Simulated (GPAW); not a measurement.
# Derivative discontinuity of the GLLB-SC potential in zinc-blende CdS, estimated from a free-electron valence band

## Problem

Whoever wants to place the band edges of a semiconductor against those of a neighbouring material needs the fundamental gap, the cost of taking an electron from the crystal and putting one in. The gap between Kohn-Sham levels is not this energy, because the exchange potential itself jumps when an electron is added. The GLLB-SC potential gives an explicit expression for the jump. How much does it add in CdS, here in its zinc-blende form with one formula unit in the cell and a direct gap at Γ?

| quantity | symbol | value | unit | origin |
| --- | --- | --- | --- | --- |
| volume of the cell | $V$ | 49.62 | Å³ | from the cell |
| valence electrons in the cell: 1 Cd × 2 + 1 S × 6 (filled d shells not counted) | $N$ | 8 | – | counted from the periodic table |
| origin of the cell | $\text{cell}$ | measured (diffraction) | – | structure |
| k-point mesh of the calculation | $\mathbf{k}$ | 6×6×6 | – | setting of the run |
| Kohn-Sham gap of the GLLB-SC potential on the mesh | $E_g^{KS}$ | 1.640 | eV | computed [1] |
| gap with LDA along the band path (direct) | $E_g^0$ | 0.8469 | eV | computed [2] |

[1] Computed: GPAW 26.7.0, DFT, GLLB-SC with its derivative discontinuity, plane waves, PAW.

[2] Computed: GPAW 26.7.0, DFT, LDA, plane waves, PAW.

Constants: $\hbar^2/2m_0$ = 3.81 eV Å²; $e^2/4\pi\varepsilon_0$ = 14.4 eV Å; $E_h$ = 27.211 eV.

The LDA gap belongs to another potential and does not enter the estimate; neither does $e^2/4\pi\varepsilon_0$.

a) Fix the constant of the GLLB response potential on the electron gas, and express it in units suited to energies in eV.

b) Find the largest discontinuity that the Kohn-Sham gap allows, whatever the orbitals look like.

c) Replace the valence levels by a free-electron band, and find the discontinuity and the fundamental gap.

d) Determine how strongly the discontinuity depends on the gap and on the band width, and judge the estimate against the value from the true orbitals.

## The response potential and its jump

In the electron gas, in atomic units, the exchange potential is $-k_F/\pi$, and twice the exchange energy per electron is $-3k_F/2\pi$. The difference, $k_F/2\pi$, is the response part. GLLB carries it over to a crystal as a sum over filled states,

$$v_{\text{resp}}(\mathbf r)=\sum_i K\sqrt{\varepsilon_r-\varepsilon_i}\,\frac{|\psi_i(\mathbf r)|^2}{n(\mathbf r)},$$

with the reference level $\varepsilon_r$ at the valence top. This form is the first approximation; taking $K$ from the gas is the second. The average of $\sqrt{\varepsilon_F-\varepsilon}$ over the Fermi sphere is $3\pi k_F/(16\sqrt2)$, so that $K=8\sqrt2/(3\pi^2)$. Since $K$ turns the root of an energy into an energy, the conversion takes the root of the Hartree energy $E_h$:

$$K=\frac{8\sqrt2}{3\pi^2}\sqrt{27.211\ \text{eV}}=\frac{8\sqrt2}{3\pi^2}\times5.216\ \text{eV}^{1/2}=1.993\ \text{eV}^{1/2}.$$

An added electron moves $\varepsilon_r$ to the conduction bottom. With the orbitals held fixed, the expectation value of the jump in the lowest empty state $\psi_c$ is

$$\Delta_x=K\sum_i w_i\left[\sqrt{E_g^{KS}+d_i}-\sqrt{d_i}\right],\qquad w_i=\int|\psi_c|^2\,\frac{|\psi_i|^2}{n}\,d^3r,$$

where $d_i$ is the depth of level $i$ below the valence top. The densities $|\psi_i|^2$ add up to $n$, so the weights $w_i$ add up to one.

## The upper bound

The bracket is largest at $d=0$. Putting all weight there gives

$$\Delta^{\max}=K\sqrt{E_g^{KS}}=1.993\times\sqrt{1.640}\ \text{eV}=2.55\ \text{eV}.$$

Any depth of the filled levels lowers this value, so their spread decides the answer.

## A free-electron spread of the valence levels

The third approximation gives all outer valence states equal weight and leaves out the filled d shell and the core. The fourth spreads these states like a free-electron band, whose density of states at depth $d$ is proportional to $\sqrt{W-d}$. The electron density and the band width are

$$n=\frac NV=\frac{8}{49.62\ \text{Å}^3}=0.1612\ \text{Å}^{-3},$$

$$W=\frac{\hbar^2}{2m_0}(3\pi^2n)^{2/3}=3.81\times(4.773)^{2/3}\ \text{eV}=10.8\ \text{eV}.$$

The band is cut into six slices. A slice from $aW$ to $bW$ holds the share $(1-a)^{3/2}-(1-b)^{3/2}$ of the states, and the bracket is taken at its middle.

valence band cut into six slices of depth: share of the states, (1 − a)^{3/2} − (1 − b)^{3/2} for a slice from aW to bW, and the jump at its middle (from W and E_g):

| slice (a to b) | depth d (eV) | share | √(E_g + d) − √d | product |
| --- | --- | --- | --- | --- |
| 0 to 0.04 | 0.216 | 0.0594 | 0.898 | 0.0533 |
| 0.04 to 0.12 | 0.864 | 0.115 | 0.653 | 0.0751 |
| 0.12 to 0.25 | 2.00 | 0.176 | 0.494 | 0.0869 |
| 0.25 to 0.45 | 3.78 | 0.242 | 0.384 | 0.0928 |
| 0.45 to 0.7 | 6.21 | 0.244 | 0.310 | 0.0755 |
| 0.7 to 1 | 9.18 | 0.164 | 0.260 | 0.0426 |

Adding the last column gives $0.426\ \text{eV}^{1/2}$, the average of the bracket. Hence

$$\Delta_x=1.993\times0.426\ \text{eV}=0.849\ \text{eV},$$

$$E_g^{QP}=E_g^{KS}+\Delta_x=1.640+0.849=2.489\ \text{eV}.$$

The discontinuity is $0.849/1.640=0.518$ of the Kohn-Sham gap. The coarse slices make it one or two per cent too small, because the bracket rises steeply towards the valence top and its value at mid-slice lies below the slice average.

## Sensitivity to gap and width

Differentiating the sum at fixed width gives

$$\frac{\partial\Delta_x}{\partial E_g^{KS}}=K\sum_{\text{slices}}\frac{\text{share}}{2\sqrt{E_g^{KS}+d}}\approx0.45.$$

Locally, then, $\Delta_x$ grows as about the 0.9th power of the gap. If gap and width are scaled together, every root scales with them and $\Delta_x$ follows the square root. The two exponents must therefore add up to one half, which leaves about $-0.4$ for the width: a band 10 % wider lowers the discontinuity by 3 to 4 %.

## The estimate against the true orbitals

| quantity | by hand | reference | unit | hand value less reference |
| --- | --- | --- | --- | --- |
| discontinuity, against the program's value from the true orbitals | 0.849 | 0.723 (a) | eV | +0.126 (+17.4 %) |
| gap, against the program's sum | 2.489 | 2.363 (a) | eV | +0.13 (+5.3 %) |

(a) Full calculation, as in [1].

The reference is a GLLB-SC calculation, not a measurement. It tests the replacement of the true weights and levels by a free-electron band. The estimate is too high by 0.126 eV, or 17.4 %. The smaller percentage for the gap is no second success: both sums contain the same 1.640 eV, and the same error is merely divided by a larger number.

The width alone is an unlikely cause, since the band would have to be about half as wide again to remove the miss. The weights offer a better explanation. Divided by $K$, the program's discontinuity corresponds to an average bracket of $0.723/1.993\approx0.36\ \text{eV}^{1/2}$, against 0.426 in the estimate. The lowest empty state of CdS is s-like and reaches into the atomic cores, where the filled Cd 4d shell and deeper shells supply most of the density. These shells take weight from the outer valence states, and their brackets are small, so the sign of the correction is argued from the law itself. Its size is plausible: about 15 % of the weight on very deep shells would suffice, or about half on levels with a bracket near 0.3, as in the lower part of the band. That such a mixture accounts for the whole miss remains a conjecture.

Estimate and reference start from the same Kohn-Sham gap, so the comparison does not test that gap. If it were 0.1 eV larger, the estimated discontinuity would rise by 0.04 to 0.05 eV, and the estimated fundamental gap by about 0.15 eV.

For the Kohn-Sham gap used here, GLLB-SC thus adds roughly 0.7 eV with the true orbitals and 0.8 to 0.9 eV in the free-electron estimate. The simple band is good enough to show that the correction is about half the Kohn-Sham gap, but not to fix a band edge to a tenth of an eV.

Wall times in the study that this comes from, which may hold more runs than are used here (GPAW, CdS, 2 atoms, cutoff 450 eV), all on 4 MPI ranks of Arm Neoverse V2, shared host:

| run | level | k-mesh | bands | screening cutoff | frequencies | wall time |
| --- | --- | --- | --- | --- | --- | --- |
| SCF | LDA | 8×8×8 | – | – | – | 4.3 s |
| bands | LDA | – | – | – | – | 5.8 s |
| states at fixed density | LDA | 6×6×6 | 595 | – | – | 10 s |
| G0W0 | LDA | 6×6×6 | 96 | 90 eV | plasmon pole | 63 s |
| G0W0 | LDA | 6×6×6 | 272 | 180 eV | plasmon pole | 4.8 min |
| SCF | GLLB-SC | 6×6×6 | – | – | – | 5.2 s |
| G0W0 | LDA | 6×6×6 | – | 300 eV | plasmon pole | 49 min |
| G0W0 | LDA | 6×6×6 | 272 | 180 eV | full frequency | 7.6 min |
| states at fixed density | LDA | 4×4×4 | 282 | – | – | 5.5 s |
| G0W0 | LDA | 4×4×4 | 272 | 180 eV | plasmon pole | 63 s |

Each time is that of one step. Some steps read the files of earlier runs, which need not all be listed here.

[Starting structures of one or more of these runs were taken from the Crystallography Open Database.]
